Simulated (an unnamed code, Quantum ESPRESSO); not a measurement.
# Bands by layer and vacuum level of monolayer H-MoTe2, part 2 of 6

Wanted: the bands by layer, the work function or ionisation potential, and valence spectra of monolayer H-MoTe2.

From the literature, measured:
- Band energy, valence band maximum at K minus valence band top at Gamma: 0.615 eV (ARPES (He I, 21.2 eV); pristine exfoliated monolayer, measured at 30-40 K). “Direct Measurement of the Electronic Structure and band gap nature of atomic-layer-thick 2H-MoTe2”, 2020, arxiv:2001.05894.
- Spin–orbit splitting, valence band spin splitting at K: 212 meV (ARPES, Gaussian fit of EDC; pristine exfoliated monolayer, measured at 30-40 K). “Direct Measurement of the Electronic Structure and band gap nature of atomic-layer-thick 2H-MoTe2”, 2020, arxiv:2001.05894.

The unnamed code and Quantum ESPRESSO 7.5; DFT, PBE, plane-wave PAW, default files, scalar-relativistic (the session's first sound run).

So far, gap on the k-mesh (eV): step 2 (the crystal that the slab is cut from) 0.760.

## Step 4: Bands by layer

The main run: bands along the zone's path, the projected DOS and the planar potential.

Contents of input.yaml:

```yaml
crystal:
  lattice:
    - [3.5182000002, 0.0, 0.0]
    - [-1.7591000001, 3.0468505758, 0.0]
    - [0.0, 0.0, 18.6051888]
  atoms:
    - { symbol: Te, position: [0.6666666667, 0.3333333333, 0.5973985553] }
    - { symbol: Mo, position: [0.3333333333, 0.6666666667, 0.5] }
    - { symbol: Te, position: [0.6666666667, 0.3333333333, 0.4026014447] }
kpoints:
  mp_grid: { grid: [12, 12, 1] }
scf:
  occupations: { method: fermi_dirac, width: 0.02 }
  n_extra_bands: 8
hamiltonian:
  xc: pbe
  pseudopotentials: { kind: paw }
output:
  forces: true
  write_potential: true
  volumetric_format: []
  efg: { contact_densities: true }
  dos:
    projected: true
    de: 0.05
    e_range: [-30, 12]
    method: { smearing: { sigma: 0.12, scheme: gaussian } }
  eigenstates:
    kpoints:
      - [0.33333333, 0.33333333, 0.0]
      - [0.31666667, 0.31666667, 0.0]
      - [0.3, 0.3, 0.0]
      - [0.28333333, 0.28333333, 0.0]
      - [0.26666667, 0.26666667, 0.0]
      - [0.25, 0.25, 0.0]
      # [... 40 more points ...]
      - [0.36666667, 0.26666667, 0.0]
      - [0.35, 0.3, 0.0]
    e_range: [-8.0, 6.0]
    unfold:
      supercell_matrix: [[1, 0, 0], [0, 1, 0], [0, 0, 1]]
      layers:
        axis: 3
        edges: [0.187608, 0.426951, 0.467751, 0.532249, 0.573049, 0.812392]
```

The run is started by

```bash
$ dft run input.yaml --threads 8 --pin off --max-ram 14336MiB --backend cpu --events-out ev --progress --plain --runs-dir out
```

Numbers of over 12 decimals in the logs are rounded to 6 here.

The log of the run:

```text
[...]
Crystal: 3 atoms, lattice volume = 199.437 Å³
Basis set: ecut = 420 eV, 3873 PW (Γ), exchange–correlation on 48×48×250 points (8 copies of the dense FFT grid, shifted against one another)
Bands: 31, of which v1, the nominal top of the filled ones, is band 23 counted from 1 (22 counted from 0)
Symmetry: 12 space group operations
[...]
k-points: 19 of 144 (time reversal used)
[...]
SCF iter   1: F=—  HF=-18916.713583 eV  |F-HF|=—  |Δ(HF+E_count)|=         —  Δρ=3.00e-3  dr2=6.58e-3  ethr=1.77e-3  ⟨swp⟩=10.1  Hψ=3138  notcnv=0
[...]
SCF iter   7: F=-18916.720590 eV  HF=-18916.720590 eV  |F-HF|=9.93e-9  |Δ(HF+E_count)|=   7.20e-7  Δρ=2.32e-6  dr2=1.30e-8  ethr=2.17e-10  ⟨swp⟩=18.5  Hψ=4693  notcnv=0
SCF 1 converged in 7 iterations: F = -18916.720590 eV  dr2 = 1.30e-8
[...]
SCF converged after 7 iterations
Free energy (F): -18916.720590 eV
[...]
Internal energy: -18916.720590 eV  (E = F + TS)
E sigma→0 (E₀):  -18916.720590 eV
Fermi energy:    2.186206 eV
[...]
--- Forces (eV/Å), atoms counted from 1 ---
  atom   1  Te    -0.00000000     0.00000000     0.13054912
  atom   2  Mo    -0.00000000    -0.00000000     0.00000000
  atom   3  Te     0.00000000     0.00000000    -0.13054912
  max |Σ_I F_I| component: 2.31e-17 eV/Å
[...]
atom   1  Te V_zz =   -20.770551   η = 0.0000   by run symmetry: allowed
            electrostatic potential = -8639.702862 V   contact ρ = 1468737.258430 e/Å³
  atom   2  Mo V_zz =    -6.312449   η = 0.0000   by run symmetry: allowed
            electrostatic potential = -6342.098520 V   contact ρ = 595242.447949 e/Å³
  atom   3  Te V_zz =   -20.770551   η = 0.0000   by run symmetry: allowed
            electrostatic potential = -8639.702862 V   contact ρ = 1468737.258430 e/Å³
--- Band table (eV; the first three rows and the last of 19) ---
  k-point 0: bands = [... 19 lower, -0.0070, 0.7693, 0.7693, 1.0708, 4.7634, 4.7634, 5.0389, 5.0389, ... 4 higher]
  k-point 1: bands = [... 19 lower, 0.0736, 0.6404, 0.8380, 1.0677, 4.3573, 4.4640, 4.8267, 4.8428, ... 4 higher]
  k-point 2: bands = [... 19 lower, 0.3019, 0.3236, 0.7712, 1.0016, 3.5872, 3.8295, 4.3392, 5.0143, ... 4 higher]
  k-point 18: bands = [... 19 lower, -1.3884, -1.3182, -0.1679, 1.6088, 2.7637, 3.4494, 4.1865, 5.7321, ... 4 higher]
```

Run time: 11 s. Hardware: 8 threads of Arm Neoverse N1, shared host; peak memory 0.76 GiB; 73 s of CPU time.

Numbers from this step:

```
free energy                                                         : -18916.7206 eV
Fermi energy                                                        : 2.186 eV
gap on the k-mesh                                                   : 1.155 eV
ionisation potential, upper face                                    : 4.842 eV
upper vacuum level less the lowest empty level (Kohn–Sham affinity) : 3.687 eV
ionisation potential, lower face                                    : 4.842 eV
```

A(k,E), total over k along the path and E. Zero: valence-band maximum.

Ten even steps from '_' (0.03 eV⁻¹) to '@' (3.77 eV⁻¹), each cell a mean:
```
----::..________....--==++==--::............====------------
......::--::::--::::--++##**----------------==++++----::....
..______........::==##@@%%@@%%++::......::----::----..____..
----............==**++::..::++**====----::....__..::--------
--==****++++******==..______..--++++++--::::::------==++==--
----============::______________..----==++++++======--------
::::......::....____________________....................::::
....____________________________________________________....
------::::..........................__....::::--------------
____..::::==++******##########**++==============--......____
____..::----====++****++++++**####%%##++==--::::--::..______
------::::----::====**%%@@%%##==--==========------++==------
......::--::::====**++--::::==**==....::--------------::....
====++**======++==..__________..==++::............--==++++==
==++**====**++--__________________::++--::------------==++==
==--..::==--::..__________________..::====::............--==
++======----::--::..__________..::----------::....::::::==++
------::..______..::::::::::::::..____..::::::::::::--====--
______________________......______________::--------::..____
______________________________________________....__________
____________________________________________________________
____________________________________________________________
```
Columns: k along the path (Å⁻¹) from 0 to 2.82; rows upwards: E (eV) from -7.12 to 4.31.

A(k,E), top over k along the path and E. Zero: valence-band maximum.

Values in eV⁻¹, 12 rows by 16 columns, each cell a mean:
```
0.14 0.15 0.15 0.16 0.21 0.34 0.66 0.48 0.26 0.23 0.23 0.31 0.44 0.33 0.21 0.14
0.08 0.06 0.10 0.14 0.30 0.77 0.81 0.86 0.51 0.21 0.20 0.21 0.19 0.27 0.11 0.09
0.22 0.26 0.26 0.35 0.49 0.23 0.07 0.11 0.39 0.42 0.28 0.16 0.11 0.12 0.23 0.22
0.07 0.09 0.15 0.18 0.09 0.04 0.03 0.04 0.06 0.12 0.12 0.09 0.07 0.06 0.06 0.07
0.09 0.09 0.10 0.10 0.11 0.10 0.09 0.10 0.09 0.07 0.08 0.17 0.23 0.16 0.10 0.09
0.06 0.12 0.30 0.41 0.42 0.38 0.31 0.34 0.45 0.47 0.34 0.25 0.22 0.21 0.08 0.06
0.25 0.25 0.26 0.23 0.28 0.34 0.36 0.35 0.27 0.22 0.33 0.35 0.33 0.39 0.36 0.25
0.54 0.62 0.44 0.42 0.26 0.07 0.04 0.05 0.16 0.32 0.16 0.15 0.17 0.25 0.50 0.54
0.40 0.28 0.40 0.27 0.08 0.03 0.02 0.03 0.05 0.18 0.44 0.29 0.16 0.16 0.19 0.39
0.42 0.35 0.17 0.08 0.15 0.17 0.16 0.17 0.17 0.11 0.16 0.33 0.34 0.36 0.44 0.42
0.04 0.04 0.02 0.01 0.02 0.03 0.04 0.03 0.02 0.01 0.02 0.10 0.22 0.19 0.08 0.04
0.01 0.01 0.01 0.01 0.01 0.01 0.01 0.01 0.01 0.01 0.01 0.02 0.02 0.02 0.02 0.01
```
Columns: k along the path (Å⁻¹) from 0 to 2.82; rows upwards: E (eV) from -7.12 to 4.31.

A(k,E), middle over k along the path and E. Zero: valence-band maximum.

Ten even steps from '0' (0.01 eV⁻¹) to '9' (1.60 eV⁻¹), each cell a mean:
```
322100000000000000000133222233
111222211112321111222234432111
110011111244344211012222221011
542111113330002333332111123455
347766665300000244443334456643
345665431000000013346788765443
432122110000000000111111111234
211000000000000000000000001112
554321111111111110011111233455
111234444456765444444333211111
000111235565656676544321210000
111102224579998533322222222111
000111123542223531112222211100
222222233100000133100011112222
122223320000000002322222333221
110112110000000000122111100011
111112222100000012221000000011
111100001222222210001000000111
000000000001110000000000000000
000000000000000000000000000000
000000000000000000000000000000
000000000000000000000000000000
```
Columns: k along the path (Å⁻¹) from 0 to 2.82; rows upwards: E (eV) from -7.12 to 4.31.

Peaks of A(k,E) at the labelled points: for each region the eleven nearest the zero at most, each over 6 % of that point's highest, and the highest may be left out; weight and spread sum the levels within three half widths or 0.3 eV, so near peaks share levels. Peaks of the spectral function, the first 40 of 75 rows:

```csv
point,weight on,E (eV),A (1/eV),weight near the peak,rms spread of levels (eV)
K,total,-4.46,3.032,2,0.072
K,total,-3.84,2.07,2,0.284
K,total,-2.96,3.285,2,0.035
K,total,-1.78,1.752,1,0
K,total,0,1.719,1,0
K,total,1.16,1.831,1,0
K,total,1.84,1.883,1,0
K,total,2.58,1.798,1,0
K,total,4.12,1.765,1,0
K,top,-4.46,0.845,0.554,0.072
K,top,-3.84,0.591,0.591,0.284
K,top,-2.98,1.009,0.62,0.034
K,top,-1.78,0.43,0.245,0
K,top,0,0.151,0.082,0
K,top,1.2,0.095,0.032,0
K,top,1.84,0.38,0.223,0
K,top,2.58,0.19,0.096,0
K,top,4.14,0.255,0.136,0
K,middle,-4.52,0.366,0.226,0.065
K,middle,-3.84,0.321,0.222,0.258
K,middle,-2.92,0.671,0.401,0.018
K,middle,-1.78,0.423,0.236,0
K,middle,0,1.191,0.715,0
K,middle,1.16,1.108,0.628,0
K,middle,1.84,0.765,0.371,0
K,middle,2.58,1.124,0.653,0
K,middle,4.12,0.701,0.4,0
Γ,total,-5.02,1.624,1,0
Γ,total,-1.64,4.29,3,0.095
Γ,total,-0.82,3.965,3,0.142
Γ,total,3.2,4.545,4,0.138
Γ,total,3.38,4.595,4,0.138
Γ,total,4.12,2.363,2,0.197
Γ,top,-5.02,0.353,0.218,0
Γ,top,-1.78,0.642,0.452,0.092
Γ,top,-0.82,0.424,0.346,0.15
Γ,top,3.22,1.428,1.274,0.138
Γ,top,3.4,1.469,1.274,0.138
Γ,top,4.12,0.729,0.643,0.197
Γ,middle,-5.02,0.613,0.378,0
```

The DOS has structure finer than the step of the table below, so its rows give means over 0.5 eV, whole bins alone (the curve runs from -14.4 to 6.00 eV). Peaks (eV: height): total -3.30: 5.37, 1.40: 4.72, 1.80: 4.72, 3.50: 5.04; Te 5p -4.40: 2.46, -3.30: 3.26, -1.20: 2.60, 3.50: 2.71; Mo 4d -1.30: 2.25, -0.60: 2.40, 1.50: 3.23, 1.80: 3.26; Te 5s -11.50: 1.41, -10.60: 2.93, -10.40: 2.88; Mo 5s -12.00: 0.221, -3.40: 0.219, 4.30: 0.465, 4.90: 0.511.

* holds the states left over by the projection beside any projected weight of its own. Table of DOS by E, zero at the valence-band maximum; means over each step; values in states/eV/cell:

```csv
E (eV),total,Te 5p,Mo 4d,Te 5s,Mo 5s,Mo 5p*,Te 4d
-13.5,0,0,0,0,0,0,0
-13.0,0.0137,1.6e-4,6.2e-5,0.00828,0.00514,5.0e-6,3.6e-7
-12.5,0.430,0.0110,0.00285,0.267,0.149,6.1e-4,1.6e-5
-12.0,0.620,0.0306,0.00801,0.424,0.154,0.00280,4.1e-5
-11.5,1.37,0.0771,0.0433,1.12,0.127,0.0110,1.3e-4
-11.0,1.96,0.113,0.128,1.60,0.100,0.0148,2.0e-4
-10.5,3.03,0.0851,0.324,2.56,0.0449,0.0178,3.2e-4
-10.0,0.572,0.00507,0.0850,0.480,4.0e-4,0.00117,3.5e-5
-9.5,1.7e-5,0,0,1.4e-5,0,0,0
-9.0,0,0,0,0,0,0,0
-8.5,0,0,0,0,0,0,0
-8.0,0,0,0,0,0,0,0
-7.5,0,0,0,0,0,0,0
-7.0,0,0,0,0,0,0,0
-6.5,0,0,0,0,0,0,0
-6.0,3.0e-4,2.2e-4,3.7e-5,5.0e-6,3.1e-5,3.5e-6,6.1e-8
-5.5,0.354,0.260,0.0482,0.00755,0.0343,0.00442,9.7e-5
-5.0,1.32,0.910,0.241,0.0433,0.108,0.0176,5.8e-4
-4.5,3.14,2.13,0.774,0.0802,0.105,0.0422,0.00139
-4.0,1.39,0.940,0.391,0.0291,0.0131,0.0201,5.9e-4
-3.5,2.75,1.71,0.678,0.190,0.117,0.0479,0.00120
-3.0,2.83,1.80,0.794,0.127,0.0611,0.0472,0.00132
-2.5,2.55,1.35,1.11,0.0393,0.0134,0.0297,0.00151
-2.0,2.52,1.38,1.04,0.0461,0.0182,0.0437,0.00144
-1.5,3.82,2.11,1.52,0.108,0.0135,0.0602,0.00145
-1.0,3.14,1.64,1.36,0.0401,0.0214,0.0783,0.00150
-0.5,3.24,1.24,1.89,0.0273,0.0199,0.0635,0.00120
0.0,0.938,0.315,0.589,0.00163,0.0130,0.0189,1.8e-4
0.5,6.2e-4,9.2e-5,5.2e-4,0,9.7e-7,1.1e-5,8.6e-8
1.0,0.433,0.116,0.289,0.00405,0.0115,0.0121,1.4e-4
1.5,3.91,1.04,2.67,0.0365,0.0601,0.107,0.00107
2.0,4.09,1.41,2.35,0.112,0.0550,0.166,0.00181
2.5,2.15,0.963,0.982,0.0789,0.00790,0.117,0.00103
3.0,1.38,0.791,0.467,0.0406,0.00324,0.0817,4.8e-4
3.5,3.35,1.83,1.25,0.0991,6.1e-4,0.170,0.00110
4.0,1.01,0.330,0.311,0.0484,0.131,0.193,2.8e-4
4.5,1.24,0.0735,0.0404,0.0163,0.280,0.830,3.3e-4
5.0,1.82,0.102,0.0464,0.0165,0.316,1.34,3.8e-4
5.5,1.80,0.0653,0.0339,0.0238,0.173,1.50,1.8e-4
```

This run's widths, added to any smearing of the DOS itself: Gaussian 0.3 eV, Lorentzian 0.05 eV plus 0.03 an eV of depth. The intensity by binding energy, zero at the valence-band maximum; values in % of the maximum within 13 eV:

```csv
binding energy (eV),21.2 eV,40.8 eV,1253.6 eV,1486.7 eV,8047.8 eV
-1,0.841,0.809,0.878,0.879,0.446
0,27.4,30.3,25.1,24.2,7.60
1,77.4,73.2,76.4,76.1,34.2
2,63.7,57.9,64.1,64.4,31.0
3,61.2,48.2,66.9,68.9,41.0
4,34.9,26.6,37.6,38.8,22.7
5,26.5,18.0,30.3,31.7,20.8
6,1.75,1.27,2.21,2.32,1.69
7,0.627,0.533,1.11,1.17,1.09
8,0.425,0.439,1.25,1.34,1.52
9,0.523,0.701,2.62,2.84,3.58
10,4.25,6.67,25.6,27.7,35.9
11,6.03,10.3,53.8,58.8,78.5
12,-,2.55,19.1,21.1,28.9
13,-,0.526,3.52,3.87,5.27
14,-,0.200,1.00,1.09,1.44
```

Maxima picked by a test of local sharpness, so broad peaks and shoulders can be missing; peaks within 0.45 eV of a curve's cut are left out. Valence peaks, by row:

```csv
photon energy (eV),binding energy (eV),height (% of the maximum within 13 eV),main shell,its share (%)
21.2,10.47,10.21,Mo 4d,82.56
21.2,4.423,62.15,Te 5p,57.36
21.2,3.273,70.52,Te 5p,54.16
21.2,2.773,66.8,Mo 4d,51.12
21.2,2.273,68.31,Mo 4d,62.22
21.2,1.323,100,Mo 4d,60.67
21.2,0.6226,94.29,Mo 4d,73.34
40.8,10.47,16.08,Mo 4d,70.2
40.8,4.423,46.36,Mo 4d,75.61
40.8,3.273,55.16,Mo 4d,77.4
40.8,2.273,64.52,Mo 4d,87.44
40.8,1.323,92.9,Mo 4d,86.69
40.8,0.5726,100,Mo 4d,92.52
1254,10.57,69.8,Te 5s,87.02
1254,4.423,67.46,Te 5p,62.33
1254,3.323,80.24,Te 5p,56.41
1254,2.823,70.26,Te 5p,55.72
1254,2.273,67.72,Mo 4d,52.22
1254,1.323,100,Mo 4d,50.49
1254,0.6226,88.85,Mo 4d,64.76
1487,10.57,75.96,Te 5s,88.62
1487,4.423,69.77,Te 5p,66.07
1487,3.323,82.97,Te 5p,59.81
1487,2.823,71.81,Te 5p,59.77
1487,2.273,67.49,Te 5p,49.34
1487,1.323,100,Te 5p,50.7
1487,0.6726,86.54,Mo 4d,58.44
8048,10.57,100,Te 5s,97.32
8048,4.473,41.77,Te 5p,83.74
8048,3.323,52.47,Te 5p,71.57
8048,1.423,47.28,Te 5p,80.92
8048,0.7726,33.36,Te 5p,81.35
```

From the valence-band maximum. Table of planar mean, electrostatic potential by z:

z (Å), planar mean, electrostatic potential (eV) and a bar from the least value:
```
      0.0        4.8 ##############################
      0.5        4.8 ##############################
      1.0        4.8 ##############################
      1.5        4.8 ##############################
      2.0        4.8 ##############################
      2.5        4.8 ##############################
      3.0        4.8 ##############################
      3.5        4.8 ##############################
      4.0        4.8 ##############################
      4.5        4.8 ##############################
      5.0        4.8 ##############################
      5.5        4.6 ##############################
      6.0        3.8 ############################
      6.5        0.4 #######################
      7.0       -3.1 #################
      7.5        0.2 ######################
      8.0       -4.0 ###############
      8.5       -5.0 ##############
      9.0      -12.0 ##
      9.5      -13.3 
     10.0       -6.0 ############
     10.5       -4.5 ##############
     11.0       -0.1 ######################
     11.5       -2.3 ##################
     12.0       -0.9 #####################
     12.5        3.4 ############################
     13.0        4.5 #############################
     13.5        4.8 ##############################
     14.0        4.8 ##############################
     14.5        4.8 ##############################
     15.0        4.8 ##############################
     15.5        4.8 ##############################
     16.0        4.8 ##############################
     16.5        4.8 ##############################
     17.0        4.8 ##############################
     17.5        4.8 ##############################
     18.0        4.8 ##############################
```

Shapes are the site's partial DOS without matrix elements, which overweights lines from ligand s bands. Intensity, Mo L-beta2 against emission energy less the core level's binding energy, zero at the valence-band maximum; read off at these points:

```csv
emission energy less the core level's binding energy (eV),"intensity, Mo L-beta2 (% of the unpolarised maximum)"
-14.00,2.05
-13.50,2.48
-13.00,3.11
-12.50,4.06
-12.00,5.52
-11.50,7.54
-11.00,9.68
-10.50,10.7
-10.00,9.70
-9.50,7.92
-9.00,6.75
-8.50,6.42
-8.00,6.75
-7.50,7.67
-7.00,9.30
-6.50,12.0
-6.00,16.5
-5.50,23.7
-5.00,33.7
-4.50,44.1
-4.00,52.7
-3.50,62.2
-3.00,73.1
-2.50,83.4
-2.00,92.3
-1.50,98.7
-1.20,100.0
-1.00,99.1
-0.50,88.4
0.00,65.8
0.50,42.4
1.00,26.9
```

Window up to 6.0 eV. Shell moments, by row:

```csv
element,shell,occupied states an atom,centre of occupied part (eV),rms width of occupied part (eV),centre up to the window's top (eV),rms width up to the window's top (eV)
Te,5s,1.799,-10.12,2.524,-9.278,4.067
Te,5p,4.031,-2.844,1.854,-1.194,3.028
Mo,5s,0.5595,-7.845,4.184,-1.514,6.904
Mo,5p*,0.261,-3.029,2.891,4.393,2.504
Mo,4d,5.513,-2.446,2.365,-0.4002,2.992
```

(Part 2 of 6 ends here.)

[Logs are printed without paths, hosts, clocks, repeated set-up lines and the standing remarks that a program may print on its own settings, such as how far it seeks lower states.]

[Hosts, paths, dates, database ids (printed as entryN), source tags and the programs' standing remarks are cut or masked in the printed files.]

[Maps of the electrostatic potential energy from the unnamed code leave out the sawtooth potential of an applied field or a dipole correction, so their vacuum need not be flat; work functions include it.]
